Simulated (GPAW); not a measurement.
## Optical spectrum of BaTiO3, level by level

How far do the settings move the optical read-outs of BaTiO3? The cell comes from an older database entry, whose edges can differ from later determinations, mostly by under a per cent.

Calculated with GPAW 26.7.0; DFT, PBE, plane-wave PAW (GPAW data sets), scalar-relativistic, RPA, optical limit.

The database entry behind the starting cell differs from later determinations by our own check (c/a about 0.6 % short), so it need not match the best structure at ambient conditions.

## Step 1: The starting structure

Symmetry: P4mm, No. 99, tetragonal system. Conventional cell: a = 4.000 Å, b = 4.000 Å, c = 4.018 Å, α = 90.00°, β = 90.00°, γ = 90.00°. Ba has 12 O at 2.79 to 2.88 Å nearest. Nearest to Ti lie 6 O at 1.89 to 2.13 Å. O has 2 Ti at 2.00 Å and 4 Ba at 2.79 to 2.88 Å nearest. Nearest to O lie 2 Ti at 1.89 to 2.13 Å and 4 Ba at 2.83 Å. Farther neighbours and most contacts between anions are not listed.

Structure file:

```xyz
5
Lattice="3.9998 0.0000 0.0000 0.0000 3.9998 0.0000 0.0000 0.0000 4.0180" Properties=species:S:1:pos:R:3 pbc="T T T"
Ba    0.0000    0.0000    0.0000
Ti    1.9999    1.9999    1.9688
O     0.0000    1.9999    2.0773
O     1.9999    0.0000    2.0773
O     1.9999    1.9999    0.0763
```

## Step 2: Bands for the response

The response needs many more empty bands than the density does.

This step: DFT, PBE, plane-wave PAW (GPAW data sets), scalar-relativistic, bands at fixed density (GPAW 26.7.0).

The input, nscf.py:

```python
from ase.dft.bandgap import bandgap
from gpaw import GPAW, FermiDirac

calc = GPAW('gs.gpw').fixed_density(kpts={'size': (8, 8, 8), 'gamma': True}, nbands=62, convergence={'bands': 56},
                                    occupations=FermiDirac(0.001), txt='nscf.txt')
print('gap (eV)', bandgap(calc, output=None)[0])
print('direct gap (eV)', bandgap(calc, direct=True, output=None)[0])
print('top band over the Fermi level (eV)', min(calc.get_eigenvalues(kpt=k)[55] for k in range(len(calc.get_ibz_k_points()))) - calc.get_fermi_level())
calc.write('full.gpw', mode='all')
```

The run is started by

```console
OMP_NUM_THREADS=1 python nscf.py
```

Numbers of over 12 decimals in the logs are rounded to 6 here.

The program printed:

```text
Diagonalizing LCAO Hamiltonian
Converting LCAO to pw mode
convergence criteria:
- Maximum integral of absolute [eigenst]ate change: 4e-08 eV^2 / valence electron
maximum number of iterations: 150

SCF iterations
|iter     |      energy | eigst |  dens |
|iter:   1||             | +3.39 |       |
|iter:   2||             | +2.21 |       |
|iter:   3||             | +0.97 |       |
[...]
|iter:  12||             | -6.89 |       |
|iter:  13||             | -7.30 |       |
|iter:  14||             | -7.62c|       |
SCF steps: 14
  __  _  _
 | _ |_)|_||  |
 |__||  | ||/\| - 26.7.0

Versions:
  Python: 3.12.14
  ASE:    3.29.0
  Numpy:  2.5.5
  Scipy:  1.18.1
  Libxc:  7.0.0

Input parameters:
  mode=PW(ecut=550.0),
  convergence={'bands': 56},
  gpts=array([24, 24, 24]),
  kpts=MonkhorstPack(size=(8, 8, 8), gamma=True),
  maxiter=150,
  nbands=62,
  occupations=Occupations(name='fermi-dirac', width=0.001, fixmagmom=False),
  parallel={},
  xc=XC(name='PBE')

--- standard output ---
gap (eV) 1.810415
direct gap (eV) 2.082815
top band over the Fermi level (eV) 29.400415
```

The job ended after 3 min (1 thread of Arm Neoverse V2, shared host; peak memory 0.35 GiB).

Read-outs, printed or worked out from the files:

```
gap on the k-mesh      : 1.810 eV
direct gap on the mesh : 2.083 eV
```

## Step 3: Dielectric function, RPA

Local fields let the induced charge screen the field inside the cell, which as a rule lowers ε, most along directions where the density is uneven.

This step: DFT, PBE, plane-wave PAW (GPAW data sets), scalar-relativistic, RPA, optical limit (GPAW 26.7.0).

The input, df.py:

```python
from gpaw.response.df import DielectricFunction

df = DielectricFunction('full.gpw', frequencies={'type': 'nonlinear', 'domega0': 0.03, 'omega2': 8},
                        ecut=70,
                        eta=0.12,
                        nbands=56,
                        txt='df.txt')
for direction in ['x', 'z']:
    df.get_dielectric_function(xc='RPA', direction=direction, filename=f'df_{direction}.csv')
```

The run is started by

```console
OMP_NUM_THREADS=1 python df.py
```

The program printed:

```text
Using integrator: PointIntegrator
NonLinearFrequencyDescriptor(from 0.000 to 90.926 eV, 532 points)
Nonperiodic BCs:  [False False False]
Using integrator: PointIntegrator
NonLinearFrequencyDescriptor(from 0.000 to 90.926 eV, 532 points)
Nonperiodic BCs:  [False False False]

Calculating chi0 body with:
    Ground state adapter containing:
    Number of spins: 1
    Number of kpoints: 512
    Number of irreducible kpoints: 75
    Number of completely occupied states: 20
    Number of partially occupied states: 20

    Linear response parametrization:
    q_c: [0.0, 0.0, 0.0]
[...]
Calculating chi0 optical extensions with:
    Ground state adapter containing:
    Number of spins: 1
    Number of kpoints: 512
    Number of irreducible kpoints: 75
    Number of completely occupied states: 20
    Number of partially occupied states: 20

    Linear response parametrization:
    Number of frequency points: 532
    Planewave cutoff: 70.0
    Number of bands: 56
    Number of planewaves: 81
    Broadening (eta): 0.12
Integrating chi0 head and wings.

Symmetries of q_c:
    Direct symmetries (Uq -> q): 8
    Indirect symmetries (TUq -> q): 8
In total 16 allowed symmetries.

75 groups of equivalent kpoints. 85.3515625% reduction.

Integral kind: spectral function wings
```

Run time: 31 s. Hardware: 1 thread; peak memory 0.46 GiB.

This step gave:

```
electronic dielectric constant ε∞, mean over x, y and z (by symmetry where fewer were run) : 5.815
main peak of Im epsilon, first axis                                                        : 4.087 eV
```

Values under the direct gap are tails of Lorentzian lines. Im ε against photon energy; read off at these points:

```
photon energy (eV)   E ∥ x   E ∥ z
              0.00       0       0
              0.50  0.0264  0.0193
              1.00  0.0606  0.0427
              1.50   0.122  0.0783
              2.00   0.401   0.157
              2.50    1.41   0.586
              3.00    3.30    1.84
              3.50    5.29    4.15
              4.00    7.16    6.20
              4.07    7.53    6.46
              4.50    5.74    5.81
              5.00    3.80    4.07
              5.50    2.71    3.20
              6.00    3.13    2.94
              6.50    2.91    3.28
              7.00    4.26    4.59
              7.21    4.81    5.29
              7.50    4.07    4.61
              8.00    3.48    3.57
              8.50    4.51    4.76
              9.00    4.56    4.94
              9.50    3.66    3.83
             10.00    3.71    3.72
             10.50    4.02    3.83
             11.00    2.58    2.58
             11.50    2.33    2.29
             12.00    1.77    1.85
             12.50    1.29    1.29
             13.00   0.864   0.872
             13.50   0.710   0.745
```

## Step 4: Scissors of 2 eV

A scissors shift moves all empty bands up rigidly, as a cheap stand-in for the quasiparticle correction.

df.py, as its differences from that of step 3:

```diff
@@ -6,2 +6,3 @@
                         nbands=56,
+                        eshift=2,
                         txt='df.txt')
```

The run is started by

```console
OMP_NUM_THREADS=1 python df.py
```

The program printed:

```text
Using integrator: PointIntegrator
NonLinearFrequencyDescriptor(from 0.000 to 90.926 eV, 532 points)
Nonperiodic BCs:  [False False False]
Using integrator: PointIntegrator
NonLinearFrequencyDescriptor(from 0.000 to 90.926 eV, 532 points)
Nonperiodic BCs:  [False False False]

Calculating chi0 body with:
    Ground state adapter containing:
    Number of spins: 1
    Number of kpoints: 512
    Number of irreducible kpoints: 75
    Number of completely occupied states: 20
    Number of partially occupied states: 20

    Linear response parametrization:
    q_c: [0.0, 0.0, 0.0]
[...]
Calculating chi0 optical extensions with:
    Ground state adapter containing:
    Number of spins: 1
    Number of kpoints: 512
    Number of irreducible kpoints: 75
    Number of completely occupied states: 20
    Number of partially occupied states: 20

    Linear response parametrization:
    Number of frequency points: 532
    Planewave cutoff: 70.0
    Number of bands: 56
    Number of planewaves: 81
    Broadening (eta): 0.12
Integrating chi0 head and wings.

Symmetries of q_c:
    Direct symmetries (Uq -> q): 8
    Indirect symmetries (TUq -> q): 8
In total 16 allowed symmetries.

75 groups of equivalent kpoints. 85.3515625% reduction.

Integral kind: spectral function wings
```

Run time: 31 s. Hardware: 1 thread; peak memory 0.47 GiB.

Numbers from this step:

| Item | Value |
| --- | --- |
| electronic dielectric constant ε∞, mean over x, y and z (by symmetry where fewer were run) | 4.643 |
| main peak of Im epsilon, first axis | 6.089 eV |

The runs together, line E ∥ x. Table of Im ε, E ∥ x by photon energy; read off at these points:

```
photon energy (eV)  base run  scissors of 2 eV
              0.00         0                 0
              0.50    0.0264           0.00758
              1.00    0.0606            0.0158
              1.50     0.122            0.0255
              2.00     0.401            0.0378
              2.50      1.41            0.0554
              3.00      3.30            0.0836
              3.50      5.29             0.141
              4.00      7.16             0.419
              4.07      7.53             0.547
              4.50      5.74              1.44
              5.00      3.80              3.32
              5.50      2.71              5.29
              6.00      3.13              7.18
              6.07      3.07              7.56
              6.50      2.91              5.79
              7.00      4.26              3.83
              7.21      4.81              3.43
              7.50      4.07              2.73
              8.00      3.48              3.15
              8.50      4.51              2.93
              9.00      4.56              4.28
              9.22      4.21              4.82
              9.50      3.66              4.08
             10.00      3.71              3.49
             10.50      4.02              4.51
             11.00      2.58              4.56
             11.50      2.33              3.66
             12.00      1.77              3.72
             12.50      1.29              4.06
             13.00     0.864              2.59
             13.50     0.710              2.35
```

ε∞ goes from 5.81 to 4.64 and the main peak goes from 4.09 to 6.09 eV, at about the same cost with the bands' step included (this step alone took 31 s, against 31 s).

The most distinct maxima of the Im ε, E ∥ x (base run) lie at 4.07, 7.21 and 9.02 eV, the highest at 4.07 eV. 

## Step 5: Scissors of 3 eV

df.py, as its differences from that of step 4:

```diff
@@ -6,3 +6,3 @@
                         nbands=56,
-                        eshift=2,
+                        eshift=3,
                         txt='df.txt')
```

The run is started by

```console
OMP_NUM_THREADS=1 python df.py
```

The program printed:

```text
Using integrator: PointIntegrator
NonLinearFrequencyDescriptor(from 0.000 to 90.926 eV, 532 points)
Nonperiodic BCs:  [False False False]
Using integrator: PointIntegrator
NonLinearFrequencyDescriptor(from 0.000 to 90.926 eV, 532 points)
Nonperiodic BCs:  [False False False]

Calculating chi0 body with:
    Ground state adapter containing:
    Number of spins: 1
    Number of kpoints: 512
    Number of irreducible kpoints: 75
    Number of completely occupied states: 20
    Number of partially occupied states: 20

    Linear response parametrization:
    q_c: [0.0, 0.0, 0.0]
[...]
Calculating chi0 optical extensions with:
    Ground state adapter containing:
    Number of spins: 1
    Number of kpoints: 512
    Number of irreducible kpoints: 75
    Number of completely occupied states: 20
    Number of partially occupied states: 20

    Linear response parametrization:
    Number of frequency points: 532
    Planewave cutoff: 70.0
    Number of bands: 56
    Number of planewaves: 81
    Broadening (eta): 0.12
Integrating chi0 head and wings.

Symmetries of q_c:
    Direct symmetries (Uq -> q): 8
    Indirect symmetries (TUq -> q): 8
In total 16 allowed symmetries.

75 groups of equivalent kpoints. 85.3515625% reduction.

Integral kind: spectral function wings
```

Elapsed: 32 s, on 1 thread; peak memory 0.47 GiB.

This step gave:

* electronic dielectric constant ε∞, mean over x, y and z (by symmetry where fewer were run): 4.276
* main peak of Im epsilon, first axis: 7.095 eV

The runs together, line E ∥ x. The Im ε, E ∥ x by photon energy; read off at these points:

```
photon energy (eV)  base run  scissors of 3 eV
              0.00         0                 0
              0.50    0.0264           0.00491
              1.00    0.0606            0.0101
              1.50     0.122            0.0159
              2.00     0.401            0.0227
              2.50      1.41            0.0314
              3.00      3.30            0.0429
              3.50      5.29            0.0598
              4.00      7.16            0.0875
              4.07      7.53            0.0929
              4.50      5.74             0.144
              5.00      3.80             0.423
              5.50      2.71              1.44
              6.00      3.13              3.32
              6.50      2.91              5.30
              7.00      4.26              7.17
              7.10      4.40              7.58
              7.21      4.81              7.29
              7.50      4.07              5.80
              8.00      3.48              3.83
              8.50      4.51              2.75
              9.00      4.56              3.15
              9.50      3.66              2.93
             10.00      3.71              4.29
             10.24      3.45              4.80
             10.50      4.02              4.07
             11.00      2.58              3.50
             11.50      2.33              4.50
             12.00      1.77              4.56
             12.50      1.29              3.67
             13.00     0.864              3.73
             13.50     0.710              4.03
```

ε∞ goes from 5.81 to 4.28 and the main peak goes from 4.09 to 7.09 eV, at about the same cost with the bands' step included (this step alone took 32 s, against 31 s).

## Step 6: ALDA kernel

ALDA on top of RPA lets exchange and correlation respond too.

This step: DFT, PBE, plane-wave PAW (GPAW data sets), scalar-relativistic, linear-response TDDFT with the ALDA kernel, optical limit (GPAW 26.7.0).

The input, df.py:

```python
from gpaw.response.df import DielectricFunction

df = DielectricFunction('full.gpw', frequencies={'type': 'nonlinear', 'domega0': 0.03, 'omega2': 8},
                        ecut=70,
                        eta=0.12,
                        nbands=56,
                        txt='df.txt')
for direction in ['x', 'z']:
    df.get_dielectric_function(xc='ALDA', direction=direction, filename=f'df_{direction}.csv')
```

The run is started by

```console
OMP_NUM_THREADS=1 python df.py
```

The program printed:

```text
Using integrator: PointIntegrator
NonLinearFrequencyDescriptor(from 0.000 to 90.926 eV, 532 points)
Nonperiodic BCs:  [False False False]
Using integrator: PointIntegrator
NonLinearFrequencyDescriptor(from 0.000 to 90.926 eV, 532 points)
Nonperiodic BCs:  [False False False]

Calculating chi0 body with:
    Ground state adapter containing:
    Number of spins: 1
    Number of kpoints: 512
    Number of irreducible kpoints: 75
    Number of completely occupied states: 20
    Number of partially occupied states: 20

    Linear response parametrization:
    q_c: [0.0, 0.0, 0.0]
[...]
Calculating chi0 optical extensions with:
    Ground state adapter containing:
    Number of spins: 1
    Number of kpoints: 512
    Number of irreducible kpoints: 75
    Number of completely occupied states: 20
    Number of partially occupied states: 20

    Linear response parametrization:
    Number of frequency points: 532
    Planewave cutoff: 70.0
    Number of bands: 56
    Number of planewaves: 81
    Broadening (eta): 0.12
Integrating chi0 head and wings.

Symmetries of q_c:
    Direct symmetries (Uq -> q): 8
    Indirect symmetries (TUq -> q): 8
In total 16 allowed symmetries.

75 groups of equivalent kpoints. 85.3515625% reduction.

Integral kind: spectral function wings
```

Run time: 47 s. Hardware: 1 thread; peak memory 1.2 GiB.

This step gave:

| Property | Result |
| --- | --- |
| electronic dielectric constant ε∞, mean over x, y and z (by symmetry where fewer were run) | 5.916 |
| main peak of Im epsilon, first axis | 4.083 eV |

The runs together, line E ∥ x. The Im ε, E ∥ x by photon energy; read off at these points:

```
photon energy (eV)  base run  ALDA kernel
              0.00         0            0
              0.50    0.0264       0.0270
              1.00    0.0606       0.0619
              1.50     0.122        0.125
              2.00     0.401        0.408
              2.50      1.41         1.44
              3.00      3.30         3.37
              3.50      5.29         5.43
              4.00      7.16         7.39
              4.07      7.53         7.75
              4.50      5.74         5.79
              5.00      3.80         3.84
              5.50      2.71         2.72
              6.00      3.13         3.15
              6.50      2.91         2.96
              7.00      4.26         4.33
              7.21      4.81         4.89
              7.50      4.07         4.13
              8.00      3.48         3.58
              8.50      4.51         4.64
              9.00      4.56         4.61
              9.50      3.66         3.69
             10.00      3.71         3.75
             10.50      4.02         3.98
             11.00      2.58         2.56
             11.50      2.33         2.25
             12.00      1.77         1.70
             12.50      1.29         1.25
             13.00     0.864        0.863
             13.50     0.710        0.729
```

ε∞ goes from 5.81 to 5.92 and the main peak hardly moves (4.087 to 4.083 eV), at about the same cost with the bands' step included (this step alone took 47 s, against 31 s).

The most distinct maxima of the Im ε, E ∥ x (base run) lie at 4.07, 7.21 and 9.02 eV, the highest at 4.07 eV. 

(Part 1 of 2 ends here.)

[Machine, clock and banner lines and Python warnings are left out of the logs.]

[Logs are printed without paths, hosts, clocks, repeated set-up lines and the standing remarks that a program may print on its own settings, such as how far it seeks lower states.]

[Hosts, paths, dates, database ids (printed as entryN), source tags and the programs' standing remarks are cut or masked in the printed files.]
